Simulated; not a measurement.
# Knight shifts in LaCu2

Wanted: spin susceptibility and spin part of the Knight shift of LaCu2, from the response to a Zeeman field.

Method: DFT, PBE, plane-wave PAW, default files (PAW set soft_2), collinear spin, scalar-relativistic.

## Step 1: Starting point

Symmetry: P6/mmm, No. 191, hexagonal system. The conventional cell has a = 4.345 Å, b = 4.345 Å, c = 3.819 Å, α = 90.00°, β = 90.00°, γ = 120.00°. Nearest to La lie 12 Cu at 3.15 Å. Nearest to Cu lie 3 Cu at 2.51 Å and 6 La at 3.15 Å. Farther neighbours are not listed.

The cell is an entry of the Crystallography Open Database; it need not be the form that is stable at ambient conditions.

## Step 2: The crystal in a Zeeman field

A field acting on the spins alone polarises the electrons at the Fermi level, and through exchange the cores. The spin density that this leaves at a nucleus gives the contact field (2μ₀/3) μB ρ_s, and its ratio to B is the isotropic contact shift K; the spin-dipolar anisotropy is not included. The field, 300 T, is far above laboratory fields so that the moment stands clear of numerical noise; it splits the spins by 35 meV, against a smearing of 100 meV. The net moment comes from states near the Fermi level, so the mesh must be dense.

input.yaml reads:

```yaml
crystal:
  lattice:
    - [4.345, 0.0, 0.0]
    - [-2.1725, 3.7628803794, 0.0]
    - [0.0, 0.0, 3.819]
  atoms:
    - { symbol: La, position: [0.0, 0.0, 0.0] }
    - { symbol: Cu, position: [0.6666666667, 0.3333333333, 0.5] }
    - { symbol: Cu, position: [0.3333333333, 0.6666666667, 0.5] }
kpoints:
  mp_grid: { grid: [12, 12, 11] }
scf:
  lower_state_search: "off"
  occupations: { method: fermi_dirac, width: 0.1 }
  convergence: { dr2_threshold: 1.0e-10 }
hamiltonian:
  xc: pbe
output:
  efg:
    contact_densities: true
    quadrupole_moments_barn: { La: 0.206, Cu: -0.22 }
  forces: false
  dos: { de: 0.02 }
  write_density: true
  write_potential: true
  elf: true
  volumetric_format: npy
magnetization:
  spin_polarized: true
  magnetic_field: 300
```

The run is started by

```
> dft run input.yaml --threads 4 --pin off --max-ram 8192MiB --backend cpu --events-out ev --progress --plain --runs-dir out
```

Numbers of over 12 decimals in the logs are rounded to 6 here.

Output:

```text
[a pick of lines, long numbers rounded; other set-up, energy and force rows are left out]
Functional definition: PBE
Basis set: ecut = 420 eV, 1207 PW (Γ)
Symmetry: 24 space group operations
k-points: 114 of 1584
SCF iter   1: F=—  HF=-19522.725423 eV  |F-HF|=—  |Δ(HF+E_count)|=         —  Δρ=7.11e-1 (↑7.11e-1 ↓7.08e-1)  dr2=1.41e3  dr2_m=6.77e-2  M=0.346 μB ∫|m|=0.346 μB  β_m=1.00  ethr=3.10e-3  ⟨swp⟩=4.4  Hψ=48189  notcnv=0
preconditioner: auto → Kerker (q_TF=auto, 2.620 Å⁻¹)  [metal: Δε(μ)=0.001 eV  Ē_g=5.682 eV  σ=0.100 eV  W_gap=0.00  n_scr=20 (ndim 8)  ℏωp=26.2 eV  f_vac=0.000  D(μ)=19.88/eV (n_scr^D=452)]
SCF iter   2: F=—  HF=-19569.024011 eV  |F-HF|=—  |Δ(HF+E_count)|=    4.63e1  Δρ=3.06e-1 (↑3.01e-1 ↓3.06e-1)  dr2=1.35e2  dr2_m=1.54e-2  M=0.047 μB ∫|m|=0.047 μB  β_m=0.30  ethr=3.10e-3  ⟨swp⟩=9.4  Hψ=32704  notcnv=0  defer=51
SCF iter   3: F=—  HF=-19517.504140 eV  |F-HF|=—  |Δ(HF+E_count)|=    5.15e1  Δρ=1.68e-1 (↑1.66e-1 ↓1.68e-1)  dr2=5.08e1  dr2_m=7.45e-3  M=0.043 μB ∫|m|=0.043 μB  β_m=0.30  ethr=3.10e-3  ⟨swp⟩=4.7  Hψ=23404  notcnv=0  defer=604
SCF iter   4: F=—  HF=-19506.396058 eV  |F-HF|=—  |Δ(HF+E_count)|=    1.11e1  Δρ=7.28e-2 (↑7.28e-2 ↓7.25e-2)  dr2=1.43e1  dr2_m=3.63e-3  M=0.041 μB ∫|m|=0.041 μB  β_m=0.30  ethr=3.10e-3  ⟨swp⟩=4.5  Hψ=22785  notcnv=0  defer=610
SCF iter   5: F=—  HF=-19507.056832 eV  |F-HF|=—  |Δ(HF+E_count)|=   6.61e-1  Δρ=1.05e-1 (↑1.04e-1 ↓1.05e-1)  dr2=1.91e1  dr2_m=1.80e-3  M=0.041 μB ∫|m|=0.041 μB  β_m=0.30  ethr=3.10e-3  ⟨swp⟩=4.2  Hψ=19325  notcnv=0  defer=704
SCF iter   6: F=—  HF=-19502.214878 eV  |F-HF|=—  |Δ(HF+E_count)|=    4.84e0  Δρ=2.48e-2 (↑2.48e-2 ↓2.32e-2)  dr2=2.07e0  dr2_m=8.23e-4  M=0.044 μB ∫|m|=0.044 μB  β_m=0.31  ethr=3.10e-3  ⟨swp⟩=4.4  Hψ=22563  notcnv=0  defer=647
SCF iter   7: F=—  HF=-19501.719515 eV  |F-HF|=—  |Δ(HF+E_count)|=   4.95e-1  Δρ=1.93e-2 (↑1.93e-2 ↓1.88e-2)  dr2=1.39e0  dr2_m=3.93e-4  M=0.044 μB ∫|m|=0.044 μB  β_m=0.56  ethr=3.10e-3  ⟨swp⟩=4.9  Hψ=15529  notcnv=0  defer=556
SCF iter   8: F=—  HF=-19498.495770 eV  |F-HF|=—  |Δ(HF+E_count)|=    3.22e0  Δρ=7.41e-2 (↑3.25e-2 ↓7.41e-2)  dr2=2.47e0  dr2_m=1.27e0  M=3.276 μB ∫|m|=3.276 μB  ethr=2.83e-3  ⟨swp⟩=4.9  Hψ=21185  notcnv=0  defer=293
SCF iter   9: F=—  HF=-19500.699775 eV  |F-HF|=—  |Δ(HF+E_count)|=         —  Δρ=4.86e-2 (↑4.86e-2 ↓3.76e-2)  dr2=8.05e-2  dr2_m=1.05e0  M=0.944 μB ∫|m|=0.946 μB  β_m=0.56  ethr=2.83e-3  ⟨swp⟩=3.2  Hψ=11308  notcnv=0  defer=188
SCF iter  10: F=—  HF=-19500.982834 eV  |F-HF|=—  |Δ(HF+E_count)|=   2.83e-1  Δρ=2.53e-2 (↑1.80e-2 ↓2.53e-2)  dr2=3.75e-2  dr2_m=2.63e-1  M=0.624 μB ∫|m|=0.638 μB  β_m=0.78  ethr=1.64e-4  ⟨swp⟩=3.9  Hψ=16384  notcnv=0  defer=89
[...]
SCF iter  14: F=—  HF=-19501.140866 eV  |F-HF|=—  |Δ(HF+E_count)|=         —  Δρ=3.81e-4 (↑3.03e-4 ↓3.81e-4)  dr2=9.44e-6  dr2_m=6.29e-5  M=0.034 μB ∫|m|=0.034 μB  β_m=0.88  ethr=1.82e-6  ⟨swp⟩=5.2  Hψ=20609  notcnv=0
SCF iter  15: F=—  HF=-19501.140992 eV  |F-HF|=—  |Δ(HF+E_count)|=   1.26e-4  Δρ=1.68e-4 (↑1.68e-4 ↓1.26e-4)  dr2=1.65e-5  dr2_m=7.34e-6  M=0.043 μB ∫|m|=0.043 μB  β_m=0.94  ethr=1.93e-8  ⟨swp⟩=2.0  Hψ=13896  notcnv=0
SCF iter  16: F=—  HF=-19501.141031 eV  |F-HF|=—  |Δ(HF+E_count)|=   3.88e-5  Δρ=2.39e-4 (↑1.50e-4 ↓2.39e-4)  dr2=5.40e-5  dr2_m=1.86e-6  M=0.048 μB ∫|m|=0.048 μB  β_m=0.72  ethr=1.93e-8  ⟨swp⟩=2.0  Hψ=13860  notcnv=0  recentre
SCF iter  17: F=—  HF=-19501.141023 eV  |F-HF|=—  |Δ(HF+E_count)|=   7.81e-6  Δρ=1.26e-4 (↑1.26e-4 ↓4.77e-5)  dr2=1.06e-5  dr2_m=1.67e-6  M=0.048 μB ∫|m|=0.048 μB  β_m=0.71  ethr=1.93e-8  ⟨swp⟩=2.0  Hψ=13610  notcnv=0
SCF iter  18: F=—  HF=-19501.141025 eV  |F-HF|=—  |Δ(HF+E_count)|=   1.39e-6  Δρ=4.41e-5 (↑2.15e-5 ↓4.41e-5)  dr2=1.26e-6  dr2_m=2.63e-7  M=0.049 μB ∫|m|=0.049 μB  β_m=0.85  ethr=1.93e-8  ⟨swp⟩=2.0  Hψ=10706  notcnv=0
SCF iter  19: F=—  HF=-19501.141026 eV  |F-HF|=—  |Δ(HF+E_count)|=   1.06e-6  Δρ=6.92e-6 (↑6.92e-6 ↓3.67e-6)  dr2=2.84e-8  dr2_m=5.37e-9  M=0.051 μB ∫|m|=0.051 μB  β_m=0.93  ethr=2.57e-9  ⟨swp⟩=2.0  Hψ=11134  notcnv=0
SCF iter  20: F=—  HF=-19501.141026 eV  |F-HF|=—  |Δ(HF+E_count)|=   2.90e-8  Δρ=1.56e-6 (↑1.56e-6 ↓8.11e-7)  dr2=1.89e-9  dr2_m=1.98e-10  M=0.051 μB ∫|m|=0.051 μB  β_m=0.96  ethr=5.79e-11  ⟨swp⟩=2.0  Hψ=11425  notcnv=0
SCF iter  21: F=-19501.141026 eV  HF=-19501.141026 eV  |F-HF|=3.64e-12  |Δ(HF+E_count)|=  8.11e-10  Δρ=1.95e-7 (↑1.95e-7 ↓1.87e-7)  dr2=6.28e-11  dr2_m=4.26e-12  M=0.051 μB ∫|m|=0.051 μB  β_m=0.98  ethr=1.00e-12  ⟨swp⟩=2.0  Hψ=22429  notcnv=0
SCF iter  22: F=-19501.141026 eV  HF=-19501.141026 eV  |F-HF|=3.64e-12  |Δ(HF+E_count)|=  2.91e-11  Δρ=3.98e-8 (↑1.67e-8 ↓3.98e-8)  dr2=2.34e-12  dr2_m=2.97e-13  M=0.051 μB ∫|m|=0.051 μB  β_m=0.99  ethr=1.00e-12  ⟨swp⟩=1.0  Hψ=16917  notcnv=0
SCF iter  23: F=-19501.141026 eV  HF=-19501.141026 eV  |F-HF|=3.64e-12  |Δ(HF+E_count)|=  3.64e-12  Δρ=5.75e-9 (↑3.49e-9 ↓5.75e-9)  dr2=6.25e-14  dr2_m=2.90e-15  M=0.051 μB ∫|m|=0.051 μB  ethr=1.00e-12  ⟨swp⟩=1.0  Hψ=16872  notcnv=0
SCF converged after 23 iterations
Magnetization: 0.0508 μB (24.5254 up, 24.4746 down)
Absolute magnetization: 0.0508 μB (∫|ρ↑−ρ↓|, with the PAW one-centre terms)
Per-site moments (μB) at R_I (Å): [(0.013217, 1.300468), (0.00403347, 1.034792), (0.00403347, 1.034792)]
Free energy (F): -19501.141026 eV
Fermi energy:    12.856854 eV
--- PAW observables at the nuclei: V_zz in 10²¹ V/m², potentials from the cell's mean, atoms counted from 1 ---
  atom   1  La V_zz =    +1.621115   η = 0.0000   by run symmetry: allowed   C_q = +8.0749 MHz
            electrostatic potential = -9876.746847 V   contact ρ = 2247102.061380 e/Å³   contact ρ_s (e/Å³): all electrons +0.244815, valence +0.254521
  atom   2  Cu V_zz =    +5.072686   η = 0.0000   by run symmetry: allowed   C_q = -26.9845 MHz
            electrostatic potential = -3759.588049 V   contact ρ = 147577.202825 e/Å³   contact ρ_s (e/Å³): all electrons +0.036105, valence +0.036415
  atom   3  Cu V_zz =    +5.072686   η = 0.0000   by run symmetry: allowed   C_q = -26.9845 MHz
            electrostatic potential = -3759.588049 V   contact ρ = 147577.202825 e/Å³   contact ρ_s (e/Å³): all electrons +0.036105, valence +0.036415
--- Band table (eV; the first three rows and the last of 228) ---
  k-point 0 ↑: bands = ["-99.9308", "-99.9219", "-57.3123", "-57.3093", "-57.3093", "-57.3032", "-57.2621", "-57.2621", "-19.8321", "-3.4389", "-3.4389", "-3.2878", "6.4412", "9.0053", "9.6217", "9.6217", "9.6569", "9.6569", "9.8300", "9.8300", "10.0574", "10.1988", "10.1988", "13.0301", "13.0301", "13.3530", "14.4293", "14.5834", "14.7996", "14.7996", "14.9993", "14.9993", "15.0526", "16.9816", "16.9816"]
  k-point 1 ↑: bands = ["-99.9308", "-99.9219", "-57.3123", "-57.3093", "-57.3093", "-57.3032", "-57.2621", "-57.2621", "-19.8276", "-3.4324", "-3.4324", "-3.3535", "6.5706", "9.0446", "9.5639", "9.5639", "9.6885", "9.6885", "9.7850", "9.7850", "10.0837", "10.2214", "10.2214", "13.1233", "13.1233", "13.3818", "14.4302", "14.4999", "14.8026", "14.8026", "15.0037", "15.0037", "15.0531", "16.7125", "16.7125"]
  k-point 2 ↑: bands = ["-99.9308", "-99.9219", "-57.3124", "-57.3093", "-57.3093", "-57.3033", "-57.2621", "-57.2621", "-19.8154", "-3.5239", "-3.4151", "-3.4151", "6.9312", "9.1508", "9.4725", "9.4725", "9.6801", "9.6801", "9.7136", "9.7136", "10.1554", "10.2653", "10.2653", "13.2469", "13.3816", "13.3816", "14.3788", "14.4323", "14.8112", "14.8112", "15.0206", "15.0206", "15.0546", "16.1746", "16.1746"]
  k-point 113 ↓: bands = ["-99.8904", "-99.8904", "-57.2777", "-57.2725", "-57.2725", "-57.2495", "-57.2495", "-57.2214", "-19.7091", "-3.8660", "-3.5376", "-3.5376", "8.9066", "8.9066", "9.2220", "9.3182", "9.9360", "9.9360", "10.2827", "10.2827", "10.3061", "10.3061", "10.4526", "10.8896", "13.0944", "13.0944", "14.2579", "14.7751", "14.8474", "14.9297", "14.9297", "15.0490", "15.1117", "15.1117", "17.5124"]
```

The job ended after 7.3 s (4 threads of AMD EPYC 9B45 (Zen 5), shared host; peak memory 0.75 GiB).

The moment is 0.0508 μB a cell, a spin susceptibility of 31.5 × 10⁻⁶ emu per mole of atoms. With 7.769 T for 1 e/Å³:

| site | nucleus | contact shift (ppm) | from valence states | rest (mostly cores) |
| --- | --- | --- | --- | --- |
| La | 139La | 6340 | 6590 | -251 |
| Cu | 63Cu | 935 | 943 | -8.0 |

The split depends on the files: semicore shells that they treat as valence count in the first part.

## Step 3: Is the response linear?

The shift is a ratio that holds only while the moment grows in step with the field, so the field is doubled.

input.yaml: that of step 2 with these lines changed.

```diff
@@ -22,9 +22,4 @@
   forces: false
-  dos: { de: 0.02 }
-  write_density: true
-  write_potential: true
-  elf: true
-  volumetric_format: npy
 magnetization:
   spin_polarized: true
-  magnetic_field: 300
+  magnetic_field: 600
```

Output:

```text
[a pick of lines, long numbers rounded; other set-up, energy and force rows are left out]
[...]
Basis set: ecut = 420 eV, 1207 PW (Γ)
[... 1 set-up line as in the run before ...]
k-points: 114 of 1584
[...]
SCF converged after 24 iterations
Magnetization: 0.1015 μB (24.5507 up, 24.4493 down)
Absolute magnetization: 0.1015 μB (∫|ρ↑−ρ↓|, with the PAW one-centre terms)
Per-site moments (μB) at R_I (Å): [(0.026432, 1.300468), (0.00806305, 1.034792), (0.00806305, 1.034792)]
Free energy (F): -19501.142348 eV
Fermi energy:    12.857565 eV
[...]
atom   1  La V_zz =    +1.631420   η = 0.0000   by run symmetry: allowed   C_q = +8.1262 MHz
[...]
atom   2  Cu V_zz =    +5.073080   η = 0.0000   by run symmetry: allowed   C_q = -26.9866 MHz
[...]
atom   3  Cu V_zz =    +5.073080   η = 0.0000   by run symmetry: allowed   C_q = -26.9866 MHz
[...]
```

Run time: 7.1 s. Hardware: 4 threads; peak memory 0.73 GiB; 26 s of CPU time.

The moment goes from 0.0508 to 0.101 μB, a factor of 2.00, and the shift of La from 6340 to 6340 ppm. The response is linear on all sites, to 3 % of the larger of shift and valence part or 3 ppm; the largest move is -3 ppm, on La.

## Step 4: How settled the numbers are

Each row names what differs in the settings from the first run, the PAW files staying the same unless named (PBE, default files (PAW set soft_2), mesh 12×12×11, fermi dirac smearing of 0.1 eV, cutoff 420 eV, 300 T). Shifts in ppm; times on 4 threads of AMD EPYC 9B45 (Zen 5), shared host.

| run | time | χ_s (10⁻⁶ emu/mol) | La | Cu |
| --- | --- | --- | --- | --- |
| first run | 7.3 s | 31.5 | 6340 | 935 |
| fermi dirac 0.025 eV | 6.6 s | 35.5 | 5010 | 601 |
| PBEsol | 6.9 s | 30.4 | 6050 | 1100 |
| LDA | 6.7 s | 28.3 | 5710 | 1300 |

## Step 5: Results

- 139La contact shift: 6340 ppm
- 63Cu contact shift: 935 ppm
- spin susceptibility: 31.5 × 10⁻⁶ emu per mole of atoms

What this shows: The spin part of the Knight shift is 6340 ppm on La and 935 ppm on Cu in the first run. For its size, with shifts under 60 ppm counted as 60, Cu moves most with the settings. No row of the table has a finer mesh on this cell, so the value may still hold a sampling error. Narrowing the smearing to 0.025 eV on the same mesh changes the shift of Cu by -36 %; a narrower smearing also needs a finer mesh, so this mixes a real change with noise. Another functional changes the shift of Cu by +17 % (PBEsol) and +39 % (LDA). Over the rows of this table on the first cell the shift spans 5010 to 6340 ppm on La and 601 to 1300 ppm on Cu. 1 further run of this session (failed, refused or on trial settings) is not shown. The orbital shift is left out; on d- and f-block metals such as La and Cu it can be large. Spin-orbit coupling is missing.

[Logs are printed without paths, hosts, clocks, repeated set-up lines and the standing remarks that a program may print on its own settings, such as how far it seeks lower states.]

[Hosts, paths, dates, database ids (printed as entryN), source tags and the programs' standing remarks are cut or masked in the printed files.]
